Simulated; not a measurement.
**H_i (4-fold void) in MgH2 (P4_2/mnm), charge +1**

Aim: the structure, spin and electronic states of H_i (4-fold void) in MgH2 (P4_2/mnm) with charge +1. The model is a cell of 72 host atoms with 1 H put in.

Method: plane-wave PAW DFT, PBEsol; relaxation and single points of a defect supercell at fixed charge in a uniform background.

### 1. The structure

The cell holds 73 atoms: 24 Mg and 49 H. Its edges and angles: a = 8.954 Å, b = 8.954 Å, c = 9.023 Å, α = 90.0°, β = 90.0°, γ = 90.0°. It derives from MgH2 (space group P4_2/mnm). Nearest the centre at fractional (0.250, 0.000, 0.750): H73 at 0.00 Å, H33 at 1.79 Å, H36 at 1.79 Å, H16 at 1.79 Å, H17 at 1.79 Å, Mg31 at 2.36 Å, Mg14 at 2.36 Å, Mg50 at 2.36 Å. The cell carries charge +1.

Coordinates:

```xyz
73
Lattice="8.9544 0.0000 0.0000 0.0000 8.9544 0.0000 0.0000 0.0000 9.0232" Properties=species:S:1:pos:R:3 pbc="T T T"
Mg    2.2386    2.2386    1.5039
Mg    0.0000    0.0000    0.0000
H     3.1141    3.1141    0.0000
H     3.6017    0.8755    1.5039
H     1.3631    1.3631    0.0000
H     0.8755    3.6017    1.5039
Mg    2.2386    2.2386    4.5116
Mg    0.0000    0.0000    3.0077
H     3.1141    3.1141    3.0077
H     3.6017    0.8755    4.5116
H     1.3631    1.3631    3.0077
H     0.8755    3.6017    4.5116
Mg    2.2386    2.2386    7.5194
Mg    0.0000    0.0000    6.0155
H     3.1141    3.1141    6.0155
H     3.6017    0.8755    7.5194
H     1.3631    1.3631    6.0155
H     0.8755    3.6017    7.5194
Mg    2.2386    6.7158    1.5039
Mg    0.0000    4.4772    0.0000
H     3.1141    7.5913    0.0000
H     3.6017    5.3527    1.5039
H     1.3631    5.8403    0.0000
H     0.8755    8.0789    1.5039
Mg    2.2386    6.7158    4.5116
Mg    0.0000    4.4772    3.0077
H     3.1141    7.5913    3.0077
H     3.6017    5.3527    4.5116
H     1.3631    5.8403    3.0077
H     0.8755    8.0789    4.5116
Mg    2.2386    6.7158    7.5194
Mg    0.0000    4.4772    6.0155
H     3.1141    7.5913    6.0155
H     3.6017    5.3527    7.5194
H     1.3631    5.8403    6.0155
H     0.8755    8.0789    7.5194
Mg    6.7158    2.2386    1.5039
Mg    4.4772    0.0000    0.0000
H     7.5913    3.1141    0.0000
H     8.0789    0.8755    1.5039
H     5.8403    1.3631    0.0000
H     5.3527    3.6017    1.5039
Mg    6.7158    2.2386    4.5116
Mg    4.4772    0.0000    3.0077
H     7.5913    3.1141    3.0077
H     8.0789    0.8755    4.5116
H     5.8403    1.3631    3.0077
H     5.3527    3.6017    4.5116
Mg    6.7158    2.2386    7.5194
Mg    4.4772    0.0000    6.0155
H     7.5913    3.1141    6.0155
H     8.0789    0.8755    7.5194
H     5.8403    1.3631    6.0155
H     5.3527    3.6017    7.5194
Mg    6.7158    6.7158    1.5039
Mg    4.4772    4.4772    0.0000
H     7.5913    7.5913    0.0000
H     8.0789    5.3527    1.5039
H     5.8403    5.8403    0.0000
H     5.3527    8.0789    1.5039
Mg    6.7158    6.7158    4.5116
Mg    4.4772    4.4772    3.0077
H     7.5913    7.5913    3.0077
H     8.0789    5.3527    4.5116
H     5.8403    5.8403    3.0077
H     5.3527    8.0789    4.5116
Mg    6.7158    6.7158    7.5194
Mg    4.4772    4.4772    6.0155
H     7.5913    7.5913    6.0155
H     8.0789    5.3527    7.5194
H     5.8403    5.8403    6.0155
H     5.3527    8.0789    7.5194
H     2.2386    0.0000    6.7674
```

The host's dielectric constants go in as inputs: (4.16, 4.16, 4.21) for the electrons alone, (11.89, 11.89, 8.50) with the ions, from a response run on this crystal (DFPT, PBEsol) at that run's own cell.

The cell's shortest repeat is 9.0 Å.

### 2. Relaxing the atoms, PBEsol

Each atom starts 0.05 Å or so off its site in a random direction: a symmetric start keeps its symmetry, and would miss off-centre moves and Jahn–Teller distortions. Forces are taken at the zone centre alone. The cell holds 1 electron fewer than the neutral one, with a uniform background that keeps it neutral on the whole.

qp1.relax_smeared/input.yaml reads:

```yaml
crystal:
  lattice:
    - [4.47718515, 0.0, 0.0]
    - [0.0, 4.47718515, 0.0]
    - [0.0, 0.0, 3.0077407]
  atoms:
    - { symbol: Mg, position: [0.5, 0.5, 0.5] }
    - { symbol: Mg, position: [0.0, 0.0, 0.0] }
    - { symbol: H, position: [0.69554375, 0.69554375, 0.0] }
    - { symbol: H, position: [0.80445625, 0.19554375, 0.5] }
    - { symbol: H, position: [0.30445625, 0.30445625, 0.0] }
    - { symbol: H, position: [0.19554375, 0.80445625, 0.5] }
  supercell: [2, 2, 3]
  defects: [{ interstitial: { symbol: H, position: [0.25, 0.0, 0.75] } }]
total_charge: 1
basis:
  ecutwfc: 420
  xc_grid: 2
hamiltonian:
  xc: pbesol
kpoints:
  mp_grid: { grid: [1, 1, 1] }
scf:
  occupations: { method: fermi_dirac, width: 0.01 }
  max_iter: 80
output:
  forces: true
  charged_corrections: { epsilon: [4.16, 4.16, 4.21], static_epsilon: [11.89, 11.89, 8.5] }
relax:
  f_tol: 0.01
  max_steps: 80
  random_displacement: { amplitude: 0.05, seed: 7 }
checkpoint:
  write: "../qp1.relax_smeared.run"
  compress: false
  write_wavefunctions: true
  write_every: 100000
```

Started as:

```console
dft run input.yaml --threads 4 --pin off --max-ram 7536MiB --backend cpu --events-out ev --progress --plain --runs-dir out
```

Numbers of over 12 decimals in the logs are rounded to 6 here.

The log of the run:

```text
[... repeated set-up lines and file paths are left out, and long positions are rounded to six places ...]
Engine: dft, x86_64-unknown-linux-gnu
Pseudopotentials: kind: paw
Pseudopotential: Mg, paw, valence charge 10, recommended cutoff 420 eV (normal), Mg.paw
Pseudopotential: H, paw, valence charge 1, recommended cutoff 420 eV (normal), H.paw
Functional definition: PBEsol
  exchange = pbesol_x
  correlation = pbesol_c
Crystal: 73 atoms, lattice volume = 723.489 Å³
Basis set: ecut = 420 eV, 14111 PW (Γ), exchange–correlation on 120×120×128 points (8 copies of the dense FFT grid, shifted against one another)
Bands: 217, of which v1, the nominal top of the filled ones, is band 144 counted from 1 (143 counted from 0)
Symmetry: 1 space group operations
k-points: 1
Non-local potential: Mg, projectors of the file, l = 0: 3, l = 1: 2, l = 2: 1
Non-local potential: H, projectors of the file, l = 0: 2, l = 1: 1
PAW form: soft (Blöchl's): semilocal exchange-correlation on the pseudo side does not see the compensation charge
PAW frozen core: Mg, regenerated for the run's functional, and the local potential with it (the file was generated under x = pbe(κ = 0.804, μ = 0.219515), c = pbe(β = 0.066725))
PAW one-centre angular grid: Mg, 110 points (default); XC on 64 Gauss nodes
PAW one-centre angular grid: H, 110 points (default); XC on 64 Gauss nodes
Initial density: superposition of atomic densities (neutral atoms scaled as one to the charged cell's electrons: chi_scale 0, normalization atom), corrected by the library's trained network
Initial wavefunctions: pseudopotential atomic-orbital guess
Functional: x = pbesol(κ = 0.804, μ = 0.123457), c = pbesol(β = 0.046)
SCF iter   1: F=—  HF=-46669.204398 eV  |F-HF|=—  |Δ(HF+E_count)|=         —  Δρ=1.23e-2  dr2=1.79e0  ethr=1.77e-3  ⟨swp⟩=6.0  Hψ=987  notcnv=0  defer=23
preconditioner: auto → Resta (q_TF=auto, 2.340 Å⁻¹)  ε∞=2.8  [insulator: Δε(μ)=2.416 eV  Ē_g=9.993 eV  σ=0.010 eV  W_gap=1.00  n_scr=170 (ndim 8)  ℏωp=13.5 eV  f_vac=0.000  D(μ)=0.00/eV (n_scr^D=0)  ε∞_Penn≈2.8]
SCF iter   2: F=—  HF=-46668.666802 eV  |F-HF|=—  |Δ(HF+E_count)|=   5.38e-1  Δρ=5.42e-3  dr2=3.07e-1  ethr=6.21e-4  ⟨swp⟩=2.0  Hψ=256  notcnv=0  defer=67
SCF iter   3: F=—  HF=-46668.545049 eV  |F-HF|=—  |Δ(HF+E_count)|=   1.22e-1  Δρ=1.19e-3  dr2=1.37e-2  ethr=1.07e-4  ⟨swp⟩=5.0  Hψ=212  notcnv=0  defer=67
SCF iter   4: F=—  HF=-46668.541581 eV  |F-HF|=—  |Δ(HF+E_count)|=   3.47e-3  Δρ=2.50e-4  dr2=3.81e-4  ethr=4.76e-6  ⟨swp⟩=2.0  Hψ=304  notcnv=0  defer=67
SCF iter   5: F=—  HF=-46668.542081 eV  |F-HF|=—  |Δ(HF+E_count)|=   5.00e-4  Δρ=5.94e-5  dr2=4.03e-5  ethr=1.32e-7  ⟨swp⟩=2.0  Hψ=197  notcnv=0  defer=67
SCF iter   6: F=-46668.542078 eV  HF=-46668.542078 eV  |F-HF|=6.08e-7  |Δ(HF+E_count)|=   3.90e-6  Δρ=1.37e-5  dr2=1.45e-6  ethr=8.68e-10  ⟨swp⟩=3.0  Hψ=671  notcnv=0
SCF 1 converged in 6 iterations: F = -46668.542078 eV  dr2 = 1.45e-6
  greatest PAW one-centre occupation: 1.000 electrons in one spin orbital (limit 2), on the Mg atom at site 12 (counted from 0), in its partial waves of l = 0
relax step   1: F+E_penalty+E_count = -46668.54207812 eV  Δ(F+E_penalty+E_count) = +0.000e0 eV  max|allowed force component| = 9.793e-1 eV/Å  Δτ_max = 0.0000 Å  (6 SCF iters, dr2 threshold 2.50e-6 eV, accepted)
[... the SCF cycles and remarks between the steps are left out from here to the last step ...]
relax step   2: F+E_penalty+E_count = -46669.61523754 eV  Δ(F+E_penalty+E_count) = -1.073e0 eV  max|allowed force component| = 6.590e-1 eV/Å  Δτ_max = 0.1950 Å  (5 SCF iters, dr2 threshold 5.99e-5 eV, accepted)
relax step   3: F+E_penalty+E_count = -46670.11330142 eV  Δ(F+E_penalty+E_count) = -4.981e-1 eV  max|allowed force component| = 1.018e0 eV/Å  Δτ_max = 0.1951 Å  (5 SCF iters, dr2 threshold 2.71e-5 eV, accepted)
relax step   4: F+E_penalty+E_count = -46670.45864952 eV  Δ(F+E_penalty+E_count) = -3.453e-1 eV  max|allowed force component| = 4.971e-1 eV/Å  Δτ_max = 0.1945 Å  (4 SCF iters, dr2 threshold 1.00e-4 eV, accepted)
relax step   5: F+E_penalty+E_count = -46670.64781470 eV  Δ(F+E_penalty+E_count) = -1.892e-1 eV  max|allowed force component| = 3.818e-1 eV/Å  Δτ_max = 0.1723 Å  (4 SCF iters, dr2 threshold 5.89e-5 eV, accepted)
relax step   6: F+E_penalty+E_count = -46670.77915880 eV  Δ(F+E_penalty+E_count) = -1.313e-1 eV  max|allowed force component| = 6.562e-1 eV/Å  Δτ_max = 0.1952 Å  (4 SCF iters, dr2 threshold 3.47e-5 eV, accepted)
relax step   7: F+E_penalty+E_count = -46670.91669144 eV  Δ(F+E_penalty+E_count) = -1.375e-1 eV  max|allowed force component| = 4.734e-1 eV/Å  Δτ_max = 0.2000 Å  (4 SCF iters, dr2 threshold 1.00e-4 eV, accepted)
relax step   8: F+E_penalty+E_count = -46670.88075261 eV  Δ(F+E_penalty+E_count) = +3.594e-2 eV  max|allowed force component| = 1.871e0 eV/Å  Δτ_max = 0.1570 Å  (4 SCF iters, dr2 threshold 1.00e-4 eV, rejected (line search))
relax step   9: F+E_penalty+E_count = -46670.97554470 eV  Δ(F+E_penalty+E_count) = -5.885e-2 eV  max|allowed force component| = 2.388e-1 eV/Å  Δτ_max = 0.0746 Å  (6 SCF iters, accepted)
relax step  10: F+E_penalty+E_count = -46671.00261779 eV  Δ(F+E_penalty+E_count) = -2.707e-2 eV  max|allowed force component| = 8.219e-2 eV/Å  Δτ_max = 0.0999 Å  (4 SCF iters, dr2 threshold 1.45e-5 eV, accepted)
relax step  11: F+E_penalty+E_count = -46671.02773983 eV  Δ(F+E_penalty+E_count) = -2.512e-2 eV  max|allowed force component| = 1.400e-1 eV/Å  Δτ_max = 0.1500 Å  (6 SCF iters, dr2 threshold 8.00e-7 eV, accepted)
relax step  12: F+E_penalty+E_count = -46671.05787161 eV  Δ(F+E_penalty+E_count) = -3.013e-2 eV  max|allowed force component| = 2.824e-1 eV/Å  Δτ_max = 0.2000 Å  (5 SCF iters, dr2 threshold 2.32e-6 eV, accepted)
relax step  13: F+E_penalty+E_count = -46671.06400970 eV  Δ(F+E_penalty+E_count) = -6.138e-3 eV  max|allowed force component| = 7.613e-1 eV/Å  Δτ_max = 0.1917 Å  (4 SCF iters, dr2 threshold 7.98e-5 eV, accepted)
relax step  14: F+E_penalty+E_count = -46671.09585355 eV  Δ(F+E_penalty+E_count) = -3.184e-2 eV  max|allowed force component| = 1.524e-1 eV/Å  Δτ_max = 0.1347 Å  (4 SCF iters, dr2 threshold 1.00e-4 eV, accepted)
relax step  15: F+E_penalty+E_count = -46671.09673124 eV  Δ(F+E_penalty+E_count) = -8.777e-4 eV  max|allowed force component| = 6.675e-2 eV/Å  Δτ_max = 0.0290 Å  (5 SCF iters, dr2 threshold 1.45e-6 eV, accepted)
relax step  16: F+E_penalty+E_count = -46671.09866838 eV  Δ(F+E_penalty+E_count) = -1.937e-3 eV  max|allowed force component| = 2.291e-2 eV/Å  Δτ_max = 0.0173 Å  (5 SCF iters, dr2 threshold 2.78e-7 eV, accepted)
SCF iter   1: F=—  HF=-46671.098587 eV  |F-HF|=—  |Δ(HF+E_count)|=         —  Δρ=2.22e-4  dr2=2.82e-4  ethr=5.80e-7  ⟨swp⟩=5.0  Hψ=509  notcnv=0  defer=14
SCF iter   2: F=—  HF=-46671.098522 eV  |F-HF|=—  |Δ(HF+E_count)|=   6.50e-5  Δρ=1.11e-4  dr2=6.45e-5  ethr=9.78e-8  ⟨swp⟩=2.0  Hψ=251  notcnv=0  defer=14
SCF iter   3: F=—  HF=-46671.098782 eV  |F-HF|=—  |Δ(HF+E_count)|=   2.60e-4  Δρ=8.60e-6  dr2=5.96e-7  ethr=2.24e-8  ⟨swp⟩=2.0  Hψ=196  notcnv=0  defer=14
SCF iter   4: F=-46671.098782 eV  HF=-46671.098782 eV  |F-HF|=5.63e-9  |Δ(HF+E_count)|=   1.42e-8  Δρ=1.50e-6  dr2=1.80e-8  ethr=3.47e-11  ⟨swp⟩=4.0  Hψ=557  notcnv=0
SCF 17 converged in 4 iterations: F = -46671.098782 eV  dr2 = 1.80e-8
relax step  17: F+E_penalty+E_count = -46671.09878213 eV  Δ(F+E_penalty+E_count) = -1.138e-4 eV  max|allowed force component| = 1.616e-3 eV/Å  Δτ_max = 0.0059 Å  (4 SCF iters, accepted)
NSCF: frozen V_eff on 1 k-points
the band table was solved once a step of the walk had ended and its energy, with any forces and stress, was formed, with the checks that follow a solve (928 applications of the Hamiltonian). They found nothing against the state; [...]
SCF converged after 4 iterations
Free energy (F): -46671.098782 eV
Harris-Foulkes:  -46671.098782 eV  (|F-HF|=5.63e-9)
Internal energy: -46671.098782 eV  (E = F + TS)
E sigma→0 (E₀):  -46671.098782 eV
Fermi energy:    3.921244 eV
--- Per-component energies (eV) ---
  E_band       = -8940.922130
  E_kinetic    = 2494.650109
  E_local      = -41244.438607  (includes V_loc(G=0)·N_el)
  E_nonlocal   = 2366.526007
  E_hartree    = 14782.783345
  E_xc         = -1124.065277
  E_vxc        = -1460.866202  (∫ρ·V_xc dr)
  E_paw        = -6767.473353  (= ΣΔE_a)
  E_vpaw       = -662.298395  (= ΣTr[D̂ρ^β])
  E_aug_tail   = -0.061789  (compensation charges beyond the density's cutoff)
  E_ewald      = -17180.431913
  E_core_change = 1.412694  (= ΣΔE_core)
  E_smearing   = -0.000000  (= −TS)
  E_closure    = -0.000000  (closes the sum)
  E_deformation_potential = 10.183689  (in the stress; not in F)
  Σ components = -46671.098782   (vs F -46671.098782, Δ=0.00e0)
--- Forces (eV/Å), atoms counted from 1 ---
  atom   1  Mg    -0.00053079     0.00039994    -0.00012234
  atom   2  Mg     0.00049017     0.00048530     0.00016770
  [... 10 atoms left out ...]
  atom  13  Mg    -0.00161674     0.00124986    -0.00024168
  atom  14  Mg     0.00045073     0.00044472    -0.00024737
  [... 1 atom left out ...]
  atom  16  H      0.00149981     0.00148213    -0.00006614
  atom  17  H     -0.00028337    -0.00005580     0.00003614
  [... 3 atoms left out ...]
  atom  21  H      0.00025627     0.00030261    -0.00052927
  [... 9 atoms left out ...]
  atom  31  Mg    -0.00022059    -0.00049572    -0.00014373
  [... 1 atom left out ...]
  atom  33  H      0.00059003     0.00028331     0.00042824
  [... 2 atoms left out ...]
  atom  36  H     -0.00070063     0.00008161     0.00007704
  [... 13 atoms left out ...]
  atom  50  Mg     0.00006355    -0.00011464    -0.00064537
  [... 22 atoms left out ...]
  atom  73  H     -0.00070424    -0.00092193     0.00013898
  max |Σ_I F_I| component: 7.45e-5 eV/Å
--- Charged-cell corrections in eV (Makov–Payne, q = +1.000 e, ε = [11.890, 11.890, 8.500]) ---
  F (periodic)     = -46671.098782  (uncorrected; the corrections below are reported, never added to it)
  E_corr1          = +0.211756  (monopole, q²α_M/2ε̄L, of the cell on which ε is isotropic)
  F Makov-Payne    = -46670.887026  (F + E_corr1; no measured alignment; for a localised charge, not one spread in a band: unchecked)
  no potential alignment in this run, which stands beside a crystal: run the host's input off dft write-host-input, and read the two finished runs by dft place-levels (neither reads a slab, a wire or a sheet, whose cell leaves a vacuum)
--- Band table (eV) ---
  k-point 0: bands = ["-71.5283", "-71.5280", "-71.4554", "-71.2490", [... 209 left out ...] "13.7539", "13.7692", "13.8089", "13.9956"]
--- Relaxed structure (17 steps of the walk, 16 accepted, 0 SCFs on fresh bases) ---
  F+E_penalty+E_count = -46671.09878213 eV   max|allowed force component| = 1.616e-3 eV/Å
  atoms:
    - { symbol: Mg, position: [0.251597, 0.244945, 0.163597] }
    - { symbol: Mg, position: [-0.002308, -0.001414, -0.001212] }
    [... 10 atoms left out ...]
    - { symbol: Mg, position: [0.221334, 0.275263, 0.832254] }
    - { symbol: Mg, position: [-0.002310, -0.001414, 0.665711] }
    [... 1 atom left out ...]
    - { symbol: H, position: [0.425505, 0.132660, 0.832251] }
    - { symbol: H, position: [0.154977, 0.149068, 0.672662] }
    [... 3 atoms left out ...]
    - { symbol: H, position: [0.347205, 0.852448, -0.004658] }
    [... 9 atoms left out ...]
    - { symbol: Mg, position: [0.245847, 0.746690, 0.832254] }
    [... 1 atom left out ...]
    - { symbol: H, position: [0.347188, 0.852474, 0.669170] }
    [... 2 atoms left out ...]
    - { symbol: H, position: [0.094479, 0.900293, 0.832249] }
    [... 13 atoms left out ...]
    - { symbol: Mg, position: [0.521341, -0.024797, 0.649218] }
    [... 22 atoms left out ...]
    - { symbol: H, position: [0.363526, 0.070697, 0.832222] }
```

Wall time 27 s (4 threads of Intel Xeon Platinum 8488C (Sapphire Rapids), shared host); peak memory 0.83 GiB; 90 s of CPU time.

Step by step:

| step | energy less that of the first step (eV) | largest force component (eV/Å) |
| --- | --- | --- |
| 1 | 0.0000 | 0.9793 |
| 2 | -1.0732 | 0.6590 |
| 3 | -1.5712 | 1.0184 |
| 4 | -1.9166 | 0.4971 |
| 5 | -2.1057 | 0.3818 |
| 6 | -2.2371 | 0.6562 |
| 7 | -2.3746 | 0.4734 |
| 8 | -2.3387 | 1.8707 |
| 9 | -2.4335 | 0.2388 |
| 10 | -2.4605 | 0.0822 |
| 11 | -2.4857 | 0.1400 |
| 12 | -2.5158 | 0.2824 |
| 13 | -2.5219 | 0.7613 |
| 14 | -2.5538 | 0.1524 |
| 15 | -2.5547 | 0.0668 |
| 16 | -2.5566 | 0.0229 |
| 17 | -2.5567 | 0.0016 |

Relaxation step 8 was tried and not accepted.

The atoms that moved most (Å, from the sites as typed, ahead of the random displacement, the mean shift of all atoms taken out):

| atom | dx | dy | dz | length |
| --- | --- | --- | --- | --- |
| H73 | 1.014 | 0.636 | 0.741 | 1.408 |
| H16 | 0.206 | 0.315 | -0.010 | 0.377 |
| Mg13 | -0.259 | 0.229 | -0.010 | 0.346 |
| Mg50 | 0.189 | -0.219 | -0.158 | 0.330 |
| Mg38 | 0.189 | -0.219 | 0.137 | 0.320 |
| H18 | -0.157 | 0.128 | -0.010 | 0.203 |
| H66 | 0.041 | -0.072 | -0.160 | 0.180 |
| H60 | 0.042 | -0.072 | 0.139 | 0.162 |

The largest force component ends at 0.0016 eV/Å, within the tolerance of 0.01 eV/Å. The energy fell by 2.56 eV, counted from the randomly displaced start.

Neighbours of H73 at the end:

| atom | distance (Å) |
| --- | --- |
| H16 | 0.785 |
| Mg13 | 2.231 |
| Mg50 | 2.336 |
| Mg38 | 2.336 |
| H33 | 2.450 |
| H21 | 2.451 |
| H17 | 2.460 |
| H5 | 2.460 |

Among the atoms that came to bonding distance: H16–H73 0.78 Å (from 1.79).

[end of part 1 of 2]

[Logs are printed without paths, hosts, clocks, repeated set-up lines and the standing remarks that a program may print on its own settings, such as how far it seeks lower states.]

[Hosts, paths, dates, database ids (printed as entryN), source tags and the programs' standing remarks are cut or masked in the printed files.]

[A defect's name tells the site on which it was built; relaxed atoms can leave that site.]

[For some hosts the program warned that the k-mesh of the response run may be too coarse for force constants and the static dielectric constant; such warnings are not shown here.]
